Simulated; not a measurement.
# Se_Br (0) in a 72-atom cell of SrBr2 (Pnma), part 2 of 2

How does the lattice of SrBr2 (Pnma) respond to Se_Br at charge 0, and which states lie at the filling edge? The model is a cell of 72 host atoms with 1 Br taken out and 1 Se put in.

Plane-wave PAW DFT, PBEsol; relaxation and single points of a defect supercell.

So far: Starting point; Relaxing the atoms, PBEsol.

**3. Levels and charges at this geometry**

Level of this step: plane-wave PAW DFT, PBEsol; single point of a neutral defect supercell on the structure relaxed with PBEsol; PAW set soft_1.

The relaxed structure is kept and the sampling changed to a 2×2×2 shifted mesh. This run also reports how far each state near the gap is spread, and the spin density at the nuclei.

The sampling is now a 2×2×2 shifted mesh.

Contents of q0_M1.point/input.yaml:

```yaml
crystal:
  checkpoint: "../q0_M1.relax.run"
  host: checkpoint
basis:
  ecutwfc: 420
  xc_grid: 2
hamiltonian:
  xc: pbesol
  pseudopotentials: { kind: paw, paw: { folder: soft_1 }, xc_functional: pbe }
kpoints:
  mp_grid: { grid: [2, 2, 2], shift: [0.5, 0.5, 0.5] }
magnetization:
  spin_polarized: true
  initial_magnetization: 1
  spin_locking: { lock_magnetization: hard }
scf:
  occupations: { method: fermi_dirac, width: 0.01 }
  max_iter: 60
output:
  forces: true
  eigenvalues: true
  charged_corrections:
    epsilon: [3.26, 3.26, 3.29]
    static_epsilon: [6.43, 6.55, 6.35]
    defect_position: [0.624914, 0.416667, 0.440036]
  eigenstates: { localisation: true }
  populations: true
  efg: {}
  band_densities: [{ bands: [v1, v1] }, { bands: [c1, c1] }]
  write_density: true
  write_potential: true
  volumetric_format: npy
checkpoint:
  read: "../q0_M1.relax.run"
  write: "../q0_M1.point.run"
  compress: false
  write_wavefunctions: false
  write_every: 100000
```

Run with:

```sh
dft run input.yaml --threads 4 --pin off --max-ram 15073MiB --backend cpu --events-out ev --progress --plain --runs-dir out
```

Numbers of over 12 decimals in the logs are rounded to 6 here.

What it wrote:

```text
[...]
crystal.checkpoint: the structure is that of <dir>, a `relax` run, at its step 4: its result, under pbesol at a charge of 0 e; 72 atoms read, 0 with a starting moment; crystal.structure_sha256 for this input is
Sr: output.efg is read without spin–orbit coupling, which moves field gradients at and beside such atoms by some per cent and up to a factor of two; PAW files take it under magnetization.noncollinear and magnetization.spin_orbit
[...]
Crystal: 72 atoms, lattice volume = 2431.172 Å³
Basis set: ecut = 420 eV, 47533 PW (Γ), exchange–correlation on 160×192×216 points (8 copies of the dense FFT grid, shifted against one another)
Bands: 365, of which v1, the nominal top of the filled ones, is band 293 counted from 1 (292 counted from 0)
Symmetry: 1 space group operations
[...]
k-points: 4 of 8 (time reversal used)
[...]
Stability of the state it starts from, as read at its close in the collinear treatment: not read negative (Ritz values of 1 − χ₀K, real part plus size of imaginary part, from 0.97 to 1.7, by its mixing steps under no symmetry); [...]
Starting moments: Σ|m| = 1 μB on 72 of 72 sites; this step starts from the density that it was given
[...]
iter 1 solved again at ethr=9.92e-8 eV; its pass at ethr=3.10e-3 eV (dr2=5.81e-4 eV) is discarded
[...]
SCF iter   5: F=-218004.273356 eV  HF=-218004.273356 eV  |F-HF|=1.72e-9  |Δ(HF+E_count)|=   1.55e-8  Δρ=1.09e-7 (↑9.90e-8 ↓1.09e-7)  dr2=1.52e-9  dr2_m=5.32e-11  M=1.000 μB ∫|m|=1.083 μB  ethr=3.74e-12  ⟨swp⟩=9.5  Hψ=18534  notcnv=0
SCF 1 converged in 5 iterations: F = -218004.273356 eV  dr2 = 1.52e-9
[...]
SCF converged after 5 iterations
Magnetization: 1.0000 μB (293.0000 up, 292.0000 down)
Absolute magnetization: 1.0726 μB (∫|ρ↑−ρ↓|, with the PAW one-centre terms)
[...]
Per-site moments (μB) at R_I (Å): [(-2.6874844666367704e-6, 1.253223), (0.00053293, 1.252871), (0.000158892, 1.254054), [... 69 left out ...]
Free energy (F): -218004.273356 eV
[...]
Internal energy: -218004.273356 eV  (E = F + TS)
E sigma→0 (E₀):  -218004.273356 eV
Fermi energy:    3.845723 (↑ 5.528875, ↓ 3.845723) eV
[...]
--- Forces (eV/Å), atoms counted from 1 ---
  atom   1  Sr     0.00525445     0.00733319    -0.00444230
  atom   2  Sr    -0.00101445     0.00339527     0.00066270
  [... 1 atom left out ...]
  atom   4  Sr     0.00348793     0.00431065    -0.00130172
  [... 6 atoms left out ...]
  atom  11  Br    -0.00150279    -0.00396511     0.00007369
  [... 12 atoms left out ...]
  atom  24  Br     0.00140727    -0.00183471     0.00109181
  [... 3 atoms left out ...]
  atom  28  Sr     0.00472010    -0.00734983     0.00291547
  [... 1 atom left out ...]
  atom  30  Br    -0.00197021     0.00181599     0.00139144
  [... 2 atoms left out ...]
  atom  33  Se    -0.00226694    -0.00043957    -0.00519164
  [... 1 atom left out ...]
  atom  35  Br    -0.00144648     0.00203156    -0.00273253
  [... 1 atom left out ...]
  atom  37  Sr     0.00284520     0.00020018     0.00480046
  [... 4 atoms left out ...]
  atom  42  Br    -0.00371670     0.00029061     0.00178668
  [... 5 atoms left out ...]
  atom  48  Br     0.00254494     0.00242393     0.00004250
  [... 24 atoms left out ...]
  max |Σ_I F_I| component: 6.55e-6 eV/Å
--- PAW observables at the nuclei: V_zz in 10²¹ V/m², potentials from the cell's mean, atoms counted from 1 ---
  [... 6 lines on atoms farther from the defect left out ...]
  atom   4  Sr V_zz =    +2.136568   η = 0.9356   by run symmetry: allowed
            electrostatic potential = -5505.815635 V   contact ρ = 413723.855296 e/Å³   contact ρ_s (e/Å³): all electrons -0.062778, valence -0.062313
  [... 12 lines on atoms farther from the defect left out ...]
  atom  11  Br V_zz =    +4.226829   η = 0.6906   by run symmetry: allowed
[...]
atom  24  Br V_zz =    -4.727968   η = 0.1349   by run symmetry: allowed
[...]
atom  28  Sr V_zz =    +2.163553   η = 0.9363   by run symmetry: allowed
[...]
atom  30  Br V_zz =    +3.728857   η = 0.5208   by run symmetry: allowed
[...]
atom  33  Se V_zz =   +62.091477   η = 0.0276   by run symmetry: allowed
[...]
atom  35  Br V_zz =    +4.301610   η = 0.6821   by run symmetry: allowed
[...]
atom  37  Sr V_zz =    +1.393164   η = 0.9775   by run symmetry: allowed
[...]
atom  42  Br V_zz =    +3.511051   η = 0.4530   by run symmetry: allowed
[...]
atom  48  Br V_zz =    -4.736978   η = 0.1390   by run symmetry: allowed
[...]
--- Band table (eV; the first three rows and the last of 8) ---
[...]
[... further k-points left out ...]
--- Löwdin populations: 72 sites ---
  site symbol       q [e]    m [muB]
     0     Sr      8.4076    -0.0000
     1     Sr      8.4080     0.0004
  [... 1 atom left out ...]
     3     Sr      8.4121    -0.0009
  [... 6 atoms left out ...]
    10     Br      7.6543     0.0350
  [... 12 atoms left out ...]
    23     Br      7.6766     0.0083
  [... 3 atoms left out ...]
    27     Sr      8.4120    -0.0008
  [... 1 atom left out ...]
    29     Br      7.6761     0.0035
  [... 2 atoms left out ...]
    32     Se     16.7313     0.8823
  [... 1 atom left out ...]
    34     Br      7.6536     0.0359
  [... 1 atom left out ...]
    36     Sr      8.4095    -0.0006
  [... 4 atoms left out ...]
    41     Br      7.6726     0.0051
  [... 5 atoms left out ...]
    47     Br      7.6766     0.0083
  [... 24 atoms left out ...]
  spilling = 0.009607 (of n_electrons = 585.000000)
--- Band densities, each state counted as filled ---
  window                                       electrons  max residual (eV)  cut levels
  bands: [v1, v1]                    1.000000 + 1.000000             1.2e-4           0
  bands: [c1, c1]                    1.000000 + 1.000000             2.3e-4           0
```

Run time: 13 min. Hardware: 4 threads of Arm Neoverse V1, shared host; peak memory 10 GiB; 51 min of CPU time.

The column dr2 measures how far the density is from self-consistency, as an energy; F and HF (Harris–Foulkes) agree once it is small.

Under PBEsol at a 2×2×2 shifted mesh the largest force component on this structure is 0.01 eV/Å.

States next to the filling edge at the first k-point, on the run's own zero (eigenstates.tsv). The participation number counts the atoms that a state is spread over, of 72; bands count from 0.

| spin | band | energy (eV) | occupation | participation | largest share on | share |
| --- | --- | --- | --- | --- | --- | --- |
| down | 286 | 2.665 | 1.00 | 29.0 | Br45 | 0.10 |
| down | 287 | 2.680 | 1.00 | 33.4 | Br19 | 0.07 |
| down | 288 | 2.695 | 1.00 | 29.9 | Br67 | 0.07 |
| down | 289 | 2.745 | 1.00 | 42.5 | Br60 | 0.05 |
| down | 290 | 3.477 | 1.00 | 2.0 | Se33 | 0.71 |
| down | 291 | 3.572 | 1.00 | 1.8 | Se33 | 0.73 |
| down | 292 | 4.119 | 0.00 | 1.7 | Se33 | 0.77 |
| down | 293 | 7.724 | 0.00 | 71.5 | Sr15 | 0.02 |
| down | 294 | 7.890 | 0.00 | 59.5 | Sr39 | 0.03 |
| down | 295 | 7.913 | 0.00 | 64.9 | Sr64 | 0.02 |
| down | 296 | 7.957 | 0.00 | 58.4 | Sr63 | 0.03 |
| up | 287 | 2.679 | 1.00 | 32.6 | Br19 | 0.07 |
| up | 288 | 2.694 | 1.00 | 29.5 | Br67 | 0.07 |
| up | 289 | 2.741 | 1.00 | 41.3 | Br60 | 0.06 |
| up | 290 | 3.028 | 1.00 | 2.5 | Se33 | 0.62 |
| up | 291 | 3.238 | 1.00 | 2.2 | Se33 | 0.67 |
| up | 292 | 3.338 | 1.00 | 1.9 | Se33 | 0.71 |
| up | 293 | 7.720 | 0.00 | 71.6 | Sr15 | 0.02 |
| up | 294 | 7.885 | 0.00 | 60.5 | Sr39 | 0.03 |
| up | 295 | 7.911 | 0.00 | 64.8 | Sr63 | 0.02 |
| up | 296 | 7.954 | 0.00 | 59.4 | Sr26 | 0.03 |
| up | 297 | 8.000 | 0.00 | 57.9 | Sr64 | 0.03 |

Under PBEsol at the first k-point of a 2×2×2 shifted mesh, the highest filled state is spin down, spread over 2 of 72 atoms, and the lowest empty one, 0.55 eV above it, is spin down, spread over 2 of 72 atoms.

Valence electrons by atom (Löwdin), nearest atoms first, with the excess over far atoms of the same element, which can also hold differences between inequivalent host sites (the log counts sites from 0):

| atom | distance from the centre (Å) | electrons | excess |
| --- | --- | --- | --- |
| Se33 | 0.18 | 16.731 | - |
| Sr4 | 3.06 | 8.412 | 0.005 |
| Sr28 | 3.06 | 8.412 | 0.004 |
| Sr37 | 3.19 | 8.410 | 0.002 |
| Br35 | 3.74 | 7.654 | -0.026 |
| Br11 | 3.74 | 7.654 | -0.025 |
| Br30 | 3.86 | 7.676 | -0.003 |
| Br42 | 3.91 | 7.673 | -0.007 |

The largest moments in the atoms' spheres: Se33 0.62, Br35 0.03, Br11 0.03, Br48 0.01, Br24 0.01, Br42 0.01 μB.

Isotropic hyperfine couplings from the contact spin densities (Fermi contact term with core polarisation, no dipolar part), the largest:

| atom | isotope | distance from the centre (Å) | contact spin density (e/Å³) | A (MHz) |
| --- | --- | --- | --- | --- |
| Se33 | 77Se | 0.18 | -0.614 | -77.9 |
| Br35 | 79Br | 3.74 | 0.255 | 42.5 |
| Br11 | 79Br | 3.74 | 0.247 | 41.2 |
| Br24 | 79Br | 4.06 | 0.0776 | 12.9 |
| Br48 | 79Br | 4.06 | 0.0773 | 12.9 |
| Br42 | 79Br | 3.91 | 0.0274 | 4.6 |
| Br29 | 79Br | 4.07 | 0.0245 | 4.1 |
| Br5 | 79Br | 4.08 | 0.0243 | 4.0 |
| Br68 | 79Br | 7.39 | 0.0146 | 2.4 |
| Br20 | 79Br | 7.39 | 0.0144 | 2.4 |

Spin density in the ac plane at fractional y = 0.417, through the centre, with atoms of Sr and Br and Se within 0.45 Å of it.

Values in e/Å³, 13 rows by 16 columns, each cell a mean:
```
0.00 0.00 0.00 0.00 0.00 0.00 0.00 0.00 0.00 0.00 0.00 0.00 0.00 0.00 0.00 0.00
0.00 0.00 0.00 0.00 0.00 0.00 0.00 0.00 0.00 0.00 0.00 0.00 0.00 0.00 0.00 0.00
0.00 0.00 0.00 0.00 0.00 0.00 0.00 0.00 0.00 0.00 0.00 0.00 0.00 0.00 0.00 0.00
0.00 0.00 0.00 0.00 0.00 0.00 0.00 0.00 0.00 0.00 0.00 0.00 0.00 0.00 0.00 0.00
0.00 0.00 0.00 0.00 0.00 0.00 0.00 0.00 0.00 0.00 0.00 0.00 0.00 0.00 0.00 0.00
0.00 0.00 0.00 0.00 0.00 0.00 0.00 0.00 0.00 0.00 0.00 0.00 0.00 0.00 0.00 0.00
0.00 0.00 0.00 0.00 0.00 0.00 0.00 0.01 0.05 0.14 0.02 0.04 0.02 0.00 0.00 0.00
0.00 0.00 0.00 0.00 0.00 0.00 0.00 0.01 0.06 0.11 0.03 0.19 0.05 0.01 0.00 0.00
0.00 0.00 0.00 0.00 0.00 0.00 0.00 0.00 0.00 0.00 0.01 0.02 0.01 0.00 0.00 0.00
0.00 0.00 0.00 0.00 0.00 0.00 0.00 0.00 0.00 0.00 0.00 0.00 0.00 0.00 0.00 0.00
0.00 0.00 0.00 0.00 0.00 0.00 0.00 0.00 0.00 0.00 0.00 0.00 0.00 0.00 0.00 0.00
0.00 0.00 0.00 0.00 0.00 0.00 0.00 0.00 0.00 0.00 0.00 0.00 0.00 0.00 0.00 0.00
0.00 0.00 0.00 0.00 0.00 0.00 0.00 0.00 0.00 0.00 0.00 0.00 0.00 0.00 0.00 0.00
```
Columns run along a (11.2 Å), rows up along c (15.4 Å). Atoms in or near the plane, at fractional coordinates: Sr at (0.83, 0.07), Sr at (0.33, 0.18), Br at (0.61, 0.19), Br at (0.12, 0.31), Br at (0.11, 0.06), Se at (0.64, 0.44), Sr at (0.84, 0.58), Sr at (0.33, 0.68), Br at (0.61, 0.69), Br at (0.12, 0.81), Br at (0.11, 0.56), Br at (0.62, 0.94).

Valence density in the ac plane at fractional y = 0.417, through the centre, with atoms of Sr and Br and Se within 0.45 Å of it. It is the smooth field of the valence electrons, not physical close to the nuclei.

Ten steps, logarithmic in the rise over the least value, from '0' (0 e/Å³) to '9' (28 e/Å³), each cell a mean:
```
00111000000000000233332100000000
00000000000000001232133100000000
00111100000000000123322100000000
01233321000000000000100000000000
12320331000000000000000000000000
01233321001100000112210000000000
00011101234431001232332100000000
00000001344443101331232100000000
00111100234431000123221012232100
12333321001100000000000124444310
13312321000000000000000124444210
12233210000000000001121112222000
00111000000000000125773210000000
00000000000000000126994210000000
00111100000000000012332100000000
01233321000000000000110000000000
12320331000000000000000000000000
01233321001100000112110000000000
00011101234431001233332000000000
00000001344442111331232100000000
00111100234431001223321001221000
12333321001100000001000124444200
13312321000000000000000134444210
12333210000000000011211112332100
```
Columns run along a (11.2 Å), rows up along c (15.4 Å). Atoms in or near the plane, at fractional coordinates: Sr at (0.83, 0.07), Sr at (0.33, 0.18), Br at (0.61, 0.19), Br at (0.12, 0.31), Br at (0.11, 0.06), Se at (0.64, 0.44), Sr at (0.84, 0.58), Sr at (0.33, 0.68), Br at (0.61, 0.69), Br at (0.12, 0.81), Br at (0.11, 0.56), Br at (0.62, 0.94).

Electrostatic potential energy in the ac plane at fractional y = 0.417, through the centre, with atoms of Sr and Br and Se within 0.45 Å of it. With pseudopotentials it is smooth inside the atoms' cores, unlike the true potential.

Values in eV, 13 rows by 16 columns, each cell a mean:
```
  9   7   7   8   8   9  10  10   4 -39 -49  -5   6   6   7   8
  8  -2  -5   6   9   9   9  10   8  -6 -10   5   9   9   9   9
  3 -41 -51  -5   7   6   7   8   9   8   7   8   8   9   9  10
  9   5   3   3 -18 -40 -16   4  -1 -37 -31   3   8   8   8   9
  8   5   5   3 -23 -46 -20   4   2 -23 -19   3  -2 -15  -2   6
 -4 -48 -43   0   6   5   7   8   9   9   8   3 -31 -66 -34   2
  6  -7  -5   7   8   9   9   9   7  -2  -2  -1   2  -2   2   7
  9   8   7   8   8   9   9   9   6  -6  -1  -6   7   9   9   9
  4 -29 -37  -1   8   9   9   9   9   8   7   8   8   9  10  10
  6 -17 -24   0   2  -3   2   7   7  -3   0   7   9   9   9  10
  9   9   8   2 -36 -67 -30   3  -5 -52 -43   2   7   6   7   9
  3 -19 -15   3  -2 -13  -1   7   8   2   3   3 -20 -42 -16   4
 -3 -40 -33   3   8   8   9   9   9   7   5   3 -22 -44 -17   4
```
Columns run along a (11.2 Å; values clipped at the 3rd and 97th percentile), rows up along c (15.4 Å). Atoms in or near the plane, at fractional coordinates: Sr at (0.83, 0.07), Sr at (0.33, 0.18), Br at (0.61, 0.19), Br at (0.12, 0.31), Br at (0.11, 0.06), Se at (0.64, 0.44), Sr at (0.84, 0.58), Sr at (0.33, 0.68), Br at (0.61, 0.69), Br at (0.12, 0.81), Br at (0.11, 0.56), Br at (0.62, 0.94).

From the caveats of place-levels on the PBEsol run of this state at a 2×2×2 shifted mesh, each cut to its opening words:

- charge 0 (1 μB): its displacements don't fall off away from the defect: farther atoms stand 0.012 Å off the host's places
- charge 0 (1 μB): flagged: stability check not made

**4. Outcome**

- charge: 0
- total moment: 1.00 μB, locked in the input
- energy gained in the first finished relaxation of this state as set up: 0.33 eV, from the randomly displaced start
- largest displacement from the ideal sites: 0.18 Å
- neighbours of Se33: Sr 3.04, Sr 3.06, Sr 3.06, Br 3.60, Br 3.61, Br 3.89, Br 3.90 Å
- move of Se33 off its site: 0.18 Å
- highest filled state at the first k-point: spin down, spread over 2 of 72 atoms
- lowest empty state at the first k-point: 0.55 eV above it, spin down, spread over 2 of 72 atoms
- largest moment in an atom's sphere: 0.62 μB on Se33
- largest contact hyperfine coupling: -78 MHz (77Se, Se33)

What this shows: At charge 0 the cell relaxes by 0.33 eV from its start (a figure that depends in part on that start) in its first finished relaxation; after the last one (PBEsol) atoms stand up to 0.18 Å from the ideal sites; at the first k-point the highest filled state is spread over 2 of 72 atoms and the lowest empty one lies 0.55 eV above it. place-levels (PBEsol) holds charge 0 at 1 μB, and puts (0/−1) at 1.72 eV above the valence top, with a gap of 4.42 eV. The energy fell by 0.327 eV from the randomly displaced start; against the sites as typed, Se33 ends farthest off, by 0.18 Å, once the mean shift is taken out. Keep in mind: PBEsol makes the gap too small and tends to spread out bound carriers.

[Logs are printed without paths, hosts, clocks, repeated set-up lines and the standing remarks that a program may print on its own settings, such as how far it seeks lower states.]

[Hosts, paths, dates, database ids (printed as entryN), source tags and the programs' standing remarks are cut or masked in the printed files.]

[A defect's name tells the site on which it was built; relaxed atoms can leave that site.]

[For some hosts the program warned that the k-mesh of the response run may be too coarse for force constants and the static dielectric constant; such warnings are not shown here.]
